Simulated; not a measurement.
# A convergence test on HfS2 (P-3m1): k mesh of the density

Aim: see how gap, energy and time of HfS2 (P-3m1) follow the k mesh of the density.

Program: an electronic-structure code. Level of theory: DFT, PBE, plane waves, PAW; PAW set soft_1. Results are calculated unless marked as measured.

**1. Starting point**

The structure is trigonal, space group P-3m1 (No. 164). The conventional cell has a = 3.635 Å, b = 3.635 Å, c = 5.850 Å, α = 90.00°, β = 90.00°, γ = 120.00°. Nearest to Hf lie 6 S at 2.55 Å. S has 3 Hf at 2.55 Å nearest. Farther neighbours and most contacts between anions are not listed.

Geometry: measured lattice cell, ions relaxed with PBE; the structure entry is the Materials Project's. The runs that relaxed it are not among those shown. Spin-orbit coupling is left out unless a step names it.

**2. k mesh of the density: 3×3×2**

input.yaml reads:

```yaml
crystal:
  lattice:
    - [3.635, 0.0, 0.0]
    - [-1.8175, 3.148002, 0.0]
    - [0.0, 0.0, 5.85]
  atoms:
    - { symbol: Hf, position: [0.0, 0.0, 0.0] }
    - { symbol: S, position: [0.6666666667, 0.3333333333, 0.753059903] }
    - { symbol: S, position: [0.3333333333, 0.6666666667, 0.246940097] }
kpoints:
  mp_grid: { grid: [3, 3, 2] }
  band_path:
    path:
      - [0.0, 0.0, 0.0]
      - [0.50000002, -3.0e-08, 0.0]
      - [0.33333335, 0.33333329, 0.0]
      - [0.0, 0.0, 0.5]
      - [0.50000002, -3.0e-08, 0.5]
      - [0.33333335, 0.33333329, 0.5]
      - [0.033333335, 0.033333329, 0.0]
      - [0.0, 0.25, 0.25]
    npoints: 1
hamiltonian:
  xc: pbe
  pseudopotentials: { kind: paw, paw: { folder: soft_1 } }
scf:
  occupations: { method: fixed }
  n_extra_bands: 5
output:
  eigenvalues: true
  write_density: true
  write_potential: true
  elf: true
  volumetric_format: npy
```

The run is started by

```
$ dft run input.yaml --threads 3 --pin off --max-ram 92160MiB --backend cuda --events-out ev --progress --plain --runs-dir out --devices 1 --max-vram 13GiB
```

Numbers of over 12 decimals in the logs are rounded to 6 here.

The log of the run:

```text
scf.n_extra_bands = 5 over 19 filled bands (N_el = 38.0): the run solves 24 bands
GPUs: using 1 of 1 available (devices: 1).
Engine: dft, x86_64-unknown-linux-gnu
Pseudopotentials: kind: paw
Pseudopotential: Hf, paw, valence charge 26, recommended cutoff 420 eV (normal), soft_1/Hf.paw
Pseudopotential: S, paw, valence charge 6, recommended cutoff 420 eV (normal), soft_1/S.paw
Functional definition: PBE
  parameter kappa = 0.804
  parameter beta = 0.066725
  exchange = pbe_x(kappa = kappa, mu = beta*pi^2/3)
  correlation = pbe_c(beta = beta)
device memory: the entry about to start is reckoned to put 1.6 GiB on a device that reports 50.5 GiB free (of which the cap on the GPU budget leaves the run 13.0 GiB)
GPU FFT provider: cuFFT
GPU libraries: cuBLAS 13.8.2, cuFFT 12.4.0, cuSOLVER 12.3.4
Crystal: 3 atoms, lattice volume = 66.941 Å³
Basis set: ecut = 420 eV, 1315 PW (Γ)
Bands: 24, of which v1, the nominal top of the filled ones, is band 19 counted from 1 (18 counted from 0)
Symmetry: 12 space group operations
Space group: P-3m1 (ITA 164), of the structure as read, at distance tolerance 4.1e-5 Å
k-points: 6 of 18
Non-local potential: Hf, projectors of the file, l = 0: 3, l = 1: 2, l = 2: 2, l = 3: 3
Non-local potential: S, projectors of the file, l = 0: 2, l = 1: 2, l = 2: 1
PAW form: soft (Blöchl's): semilocal exchange-correlation on the pseudo side does not see the compensation charge
PAW one-centre angular grid: Hf, 590 points (default); XC on 64 Gauss nodes
PAW one-centre angular grid: S, 110 points (default); XC on 64 Gauss nodes
Initial density: superposition of atomic densities (chi_scale 0.1, normalization cell, long waves kept (reshape's long-wave potential 0.07 eV rms))
Initial wavefunctions: pseudopotential atomic-orbital guess
GPU buffer pool allocated for 25000 grid points (all kernels)
GPU transforms: local potential and band sums: pruned to the plane-wave sphere, on 25×25×40
Functional: x = pbe(κ = 0.804, μ = 0.219515), c = pbe(β = 0.066725)
SCF iter   1: F=—  HF=-17532.241419 eV  |F-HF|=—  |Δ(HF+E_count)|=         —  Δρ=5.92e-2  dr2=6.52e0  ethr=3.10e-3  ⟨swp⟩=4.5  Hψ=562  notcnv=0  defer=16
preconditioner: auto → Resta (q_TF=auto, 2.483 Å⁻¹)  ε∞=4.7  [insulator: Δε(μ)=0.601 eV  Ē_g=12.880 eV  n_scr=22 (ndim 8)  ℏωp=24.9 eV  f_vac=0.023  ε∞_Penn≈4.7]
SCF iter   2: F=—  HF=-17530.974896 eV  |F-HF|=—  |Δ(HF+E_count)|=    1.27e0  Δρ=2.42e-2  dr2=5.97e-1  ethr=3.10e-3  ⟨swp⟩=3.2  Hψ=318  notcnv=0  defer=15
SCF iter   3: F=—  HF=-17530.820067 eV  |F-HF|=—  |Δ(HF+E_count)|=   1.55e-1  Δρ=1.19e-2  dr2=1.23e-1  ethr=1.57e-3  ⟨swp⟩=2.0  Hψ=241  notcnv=0  defer=16
SCF iter   4: F=—  HF=-17530.798607 eV  |F-HF|=—  |Δ(HF+E_count)|=   2.15e-2  Δρ=5.52e-3  dr2=1.92e-2  ethr=3.23e-4  ⟨swp⟩=2.0  Hψ=266  notcnv=0  defer=16
SCF iter   5: F=—  HF=-17530.800545 eV  |F-HF|=—  |Δ(HF+E_count)|=   1.94e-3  Δρ=1.84e-3  dr2=2.23e-3  ethr=5.04e-5  ⟨swp⟩=2.0  Hψ=240  notcnv=0  defer=16
SCF iter   6: F=—  HF=-17530.802054 eV  |F-HF|=—  |Δ(HF+E_count)|=   1.51e-3  Δρ=4.12e-4  dr2=1.43e-4  ethr=5.88e-6  ⟨swp⟩=2.0  Hψ=242  notcnv=0  defer=16
SCF iter   7: F=—  HF=-17530.802331 eV  |F-HF|=—  |Δ(HF+E_count)|=   2.77e-4  Δρ=1.11e-4  dr2=1.51e-5  ethr=3.76e-7  ⟨swp⟩=2.0  Hψ=253  notcnv=0  defer=14
SCF iter   8: F=—  HF=-17530.802449 eV  |F-HF|=—  |Δ(HF+E_count)|=   1.19e-4  Δρ=2.76e-5  dr2=5.66e-7  ethr=3.97e-8  ⟨swp⟩=2.3  Hψ=236  notcnv=0  defer=11
SCF iter   9: F=-17530.802451 eV  HF=-17530.802451 eV  |F-HF|=1.32e-7  |Δ(HF+E_count)|=   1.35e-6  Δρ=8.15e-6  dr2=6.06e-8  ethr=2.63e-10  ⟨swp⟩=11.0  Hψ=655  notcnv=0
SCF 1 converged in 9 iterations: F = -17530.802451 eV  dr2 = 6.06e-8
[...]
device memory: the entry about to start is reckoned to put 1.0 GiB on a device that reports 48.6 GiB free (of which the cap on the GPU budget leaves the run 13.0 GiB)
NSCF: frozen V_eff on 8 k-points
SCF converged after 9 iterations
Free energy (F): -17530.802451 eV
Harris-Foulkes:  -17530.802451 eV  (|F-HF|=1.32e-7)
Internal energy: -17530.802451 eV  (E = F + TS)
E sigma→0 (E₀):  -17530.802451 eV
Fermi energy:    8.592825 eV
--- Per-component energies (eV) ---
  E_band       = -231.551581
  E_kinetic    = 616.658915
  E_local      = -9428.762460  (includes V_loc(G=0)·N_el)
  E_nonlocal   = 130.136300
  E_hartree    = 4474.439509
  E_xc         = -444.051972
  E_vxc        = -419.765802  (∫ρ·V_xc dr)
  E_paw        = -8914.796680  (= ΣΔE_a)
  E_vpaw       = -78.692809  (= ΣTr[D̂ρ^β])
  E_aug_tail   = 0.000081  (compensation charges beyond the density's cutoff)
  E_ewald      = -3964.426145
  E_smearing   = -0.000000  (= −TS)
  E_closure    = 0.000000  (closes the sum)
  Σ components = -17530.802451   (vs F -17530.802451, Δ=0.00e0)
--- Band table (eV; the first three rows and the last of 6) ---
  k-point 0: bands = [... 15 lower, 5.7127, 8.4504, 8.4504, 8.5928, 10.4200, 10.4200, 11.0314, 13.8359, ... 1 higher]
  k-point 1: bands = [... 15 lower, 5.7566, 6.6898, 8.3047, 8.3047, 10.3739, 10.3739, 11.2940, 14.2971, ... 1 higher]
  k-point 2: bands = [... 15 lower, 5.4642, 6.0521, 7.2579, 7.4434, 9.8529, 12.0337, 12.2976, 14.4298, ... 1 higher]
  k-point 5: bands = [... 15 lower, 4.7918, 6.2899, 6.7090, 6.7090, 11.2049, 11.7861, 11.7861, 14.7115, ... 1 higher]
```

Wall time 7.7 s (1 × NVIDIA H100 80GB HBM3 (shared by 6 runs) with 3 threads of AMD EPYC 7R13 (Zen 3), shared host); peak memory 0.89 GiB.

Numbers from this step:

```yaml
gap: 0.9278 eV
valence_top_at: k = (0.033, 0.033, 0.000)
conduction_bottom_at: L
least_direct_gap: 1.819 eV
```

The gap is indirect, with the least direct gap 0.89 eV higher.

**3. k mesh of the density: 6×6×2**

Changes to input.yaml since step 2:

```diff
@@ -10,3 +10,3 @@
 kpoints:
-  mp_grid: { grid: [3, 3, 2] }
+  mp_grid: { grid: [6, 6, 2] }
   band_path:
```

The log of the run:

```text
[...]
GPUs: using 1 of 1 available (devices: 1).
[...]
GPU FFT provider: cuFFT
GPU libraries: cuBLAS 13.8.2, cuFFT 12.4.0, cuSOLVER 12.3.4
Crystal: 3 atoms, lattice volume = 66.941 Å³
Basis set: ecut = 420 eV, 1315 PW (Γ)
Bands: 24, of which v1, the nominal top of the filled ones, is band 19 counted from 1 (18 counted from 0)
[... 1 set-up line as in the run before ...]
[...]
k-points: 14 of 72
[...]
--- Band table (eV; the first three rows and the last of 14) ---
  k-point 0: bands = [... 15 lower, 5.6917, 8.4053, 8.4053, 8.5540, 10.4413, 10.4413, 11.0640, 13.8296, ... 1 higher]
  k-point 1: bands = [... 15 lower, 5.7359, 6.6571, 8.2602, 8.2602, 10.3945, 10.3945, 11.3203, 14.2904, ... 1 higher]
  k-point 2: bands = [... 15 lower, 5.8466, 6.8249, 7.7924, 8.4302, 10.3276, 11.1826, 11.5152, 13.5063, ... 1 higher]
  k-point 13: bands = [... 15 lower, 4.7685, 6.2586, 6.6855, 6.6855, 11.2402, 11.7938, 11.7938, 14.7195, ... 1 higher]
[key lines of the parts left out:]
SCF converged after 9 iterations
Free energy (F): -17530.995781 eV
Fermi energy:    8.553993 eV
```

The job ended after 5.8 s (1 × NVIDIA H100 80GB HBM3 (shared by 6 runs) with 3 threads; peak memory 0.89 GiB; 4.7 s of CPU time).

Numbers from this step:

* gap: 0.9803 eV
* valence top at: k = (0.033, 0.033, 0.000)
* conduction bottom at: L
* least direct gap: 1.872 eV

The gap is 0.980 eV, +0.053 eV from the run before at this level.

**4. k mesh of the density: 12×12×4 (the default)**

input.yaml, the sections that differ from step 3:

```yaml
kpoints:
  mp_grid: { grid: [12, 12, 4] }
  band_path:
    path:
      - [[0.0, 0.0, 0.0], [0.50000002, -3.0e-08, 0.0], [0.33333335, 0.33333329, 0.0], [0.0, 0.0, 0.0], [0.0, 0.0, 0.5], [0.50000002, -3.0e-08, 0.5], [0.33333335, 0.33333329, 0.5], [0.0, 0.0, 0.5]]
      - [[0.50000002, -3.0e-08, 0.5], [0.50000002, -3.0e-08, 0.0]]
      - [[0.33333335, 0.33333329, 0.5], [0.33333335, 0.33333329, 0.0]]
    npoints: 10
scf:
  occupations: { method: fermi_dirac, width: 0.02 }
  n_extra_bands: 5
# crystal, hamiltonian, output: as in step 3
```

The log of the run:

```text
[...]
GPUs: using 1 of 1 available (devices: 1).
[...]
GPU FFT provider: cuFFT
GPU libraries: cuBLAS 13.8.2, cuFFT 12.4.0, cuSOLVER 12.3.4
Crystal: 3 atoms, lattice volume = 66.941 Å³
Basis set: ecut = 420 eV, 1315 PW (Γ)
Bands: 24, of which v1, the nominal top of the filled ones, is band 19 counted from 1 (18 counted from 0)
[... 1 set-up line as in the run before ...]
[...]
k-points: 69 of 576
[...]
--- Band table (eV; the first three rows and the last of 69) ---
  k-point 0: bands = [... 15 lower, 5.6892, 8.3990, 8.3990, 8.5473, 10.4455, 10.4455, 11.0681, 13.8287, ... 1 higher]
  k-point 1: bands = [... 15 lower, 5.7110, 7.6536, 8.3256, 8.3256, 10.4222, 10.4222, 11.2494, 14.0474, ... 1 higher]
  k-point 2: bands = [... 15 lower, 5.7335, 6.6513, 8.2539, 8.2539, 10.3985, 10.3985, 11.3233, 14.2897, ... 1 higher]
  k-point 68: bands = [... 15 lower, 4.7657, 6.2543, 6.6812, 6.6812, 11.2455, 11.7954, 11.7954, 14.7209, ... 1 higher]
[key lines of the parts left out:]
SCF converged after 9 iterations
Free energy (F): -17531.011868 eV
Fermi energy:    9.055420 eV
```

Elapsed: 6.4 s, on 1 × NVIDIA H100 80GB HBM3 (shared by 6 runs) with 3 threads; peak memory 0.93 GiB.

This step gave:

| Item | Value |
| --- | --- |
| gap | 0.9891 eV |
| valence top at | k = (0.033, 0.033, 0.000) |
| conduction bottom at | L |
| least direct gap | 1.881 eV |

The gap is 0.989 eV, +0.009 eV from the run before at this level.

**5. k mesh of the density: 12×12×6**

input.yaml, the sections that differ from step 4:

```yaml
kpoints:
  mp_grid: { grid: [12, 12, 6] }
  band_path:
    path:
      - [0.0, 0.0, 0.0]
      - [0.50000002, -3.0e-08, 0.0]
      - [0.33333335, 0.33333329, 0.0]
      - [0.0, 0.0, 0.5]
      - [0.50000002, -3.0e-08, 0.5]
      - [0.33333335, 0.33333329, 0.5]
      - [0.033333335, 0.033333329, 0.0]
      - [0.0, 0.25, 0.25]
    npoints: 1
scf:
  occupations: { method: fixed }
  n_extra_bands: 5
output:
  eigenvalues: true
# crystal, hamiltonian: as in step 4
```

The log of the run:

```text
[...]
GPUs: using 1 of 1 available (devices: 1).
[...]
GPU FFT provider: cuFFT
GPU libraries: cuBLAS 13.8.2, cuFFT 12.4.0, cuSOLVER 12.3.4
Crystal: 3 atoms, lattice volume = 66.941 Å³
Basis set: ecut = 420 eV, 1315 PW (Γ)
Bands: 24, of which v1, the nominal top of the filled ones, is band 19 counted from 1 (18 counted from 0)
[... 1 set-up line as in the run before ...]
[...]
k-points: 100 of 864
[...]
--- Band table (eV; the first three rows and the last of 100) ---
  k-point 0: bands = [... 15 lower, 5.6892, 8.3990, 8.3990, 8.5472, 10.4455, 10.4455, 11.0681, 13.8287, ... 1 higher]
  k-point 1: bands = [... 15 lower, 5.7000, 8.0910, 8.3621, 8.3621, 10.4339, 10.4339, 11.1806, 13.9356, ... 1 higher]
  k-point 2: bands = [... 15 lower, 5.7221, 7.1964, 8.2895, 8.2895, 10.4104, 10.4104, 11.2938, 14.1650, ... 1 higher]
  k-point 99: bands = [... 15 lower, 4.7657, 6.2543, 6.6812, 6.6812, 11.2455, 11.7954, 11.7954, 14.7209, ... 1 higher]
[key lines of the parts left out:]
SCF converged after 9 iterations
Free energy (F): -17531.011920 eV
Fermi energy:    8.552771 eV
```

Wall time 12 s (1 × NVIDIA H100 80GB HBM3 (shared by 6 runs) with 3 threads); peak memory 0.9 GiB.

Numbers from this step:

| Quantity | Value |
| --- | --- |
| gap | 0.9892 eV |
| valence top at | k = (0.033, 0.033, 0.000) |
| conduction bottom at | L |
| least direct gap | 1.854 eV |

The gap is 0.989 eV, as in the run before at this level.

**6. The series**

Differences are against the last row; a negative gap means that bands overlap, and a run with a band path holds that path's time. Times are wall times on 1 × NVIDIA H100 80GB HBM3 (shared by 6 runs) with 3 threads of AMD EPYC 7R13 (Zen 3), shared host, good to a factor of about two.

| k mesh of the density | gap (eV) | direct gap (eV) | gap error (eV) | energy error (meV/atom) | irreducible k | time |
| --- | --- | --- | --- | --- | --- | --- |
| 3×3×2 | 0.928 | 1.819 | −0.061 | +69.8 | 6 | 7.7 s |
| 6×6×2 | 0.980 | 1.872 | −0.009 | +5.4 | 14 | 5.8 s |
| 12×12×4 | 0.989 | 1.881 | −0.0001 | +0.0 | 69 | 6.4 s |
| 12×12×6 | 0.989 | 1.854 | +0.000 | +0.0 | 100 | 12 s |

**7. Outcome**

- 3×3×2: 0.928 eV
- 6×6×2: 0.980 eV
- 12×12×4: 0.989 eV
- 12×12×6: 0.989 eV

The gap holds to 0.02 eV from 6×6×2 on. At 3×3×2 the gap is off by −0.061 eV and the energy by +70 meV/atom. The gap is read over the mesh and added points near the edges, so meshes differ mainly through the density and, for a hybrid, the exchange operator.

[Paths, hosts, dates, memory and timing lines, banners, echoed tables and standing remarks are left out of the program output.]

[Logs are printed without paths, hosts, clocks, repeated set-up lines and the standing remarks that a program may print on its own settings, such as how far it seeks lower states.]

[Runs of the session that timed out or met a known fault of the program may be left out.]

[Cells called generated may have been cut or substituted from an entry of the Crystallography Open Database or the Materials Project.]

[Hosts, paths, dates, database ids (printed as entryN), source tags and the programs' standing remarks are cut or masked in the printed files.]
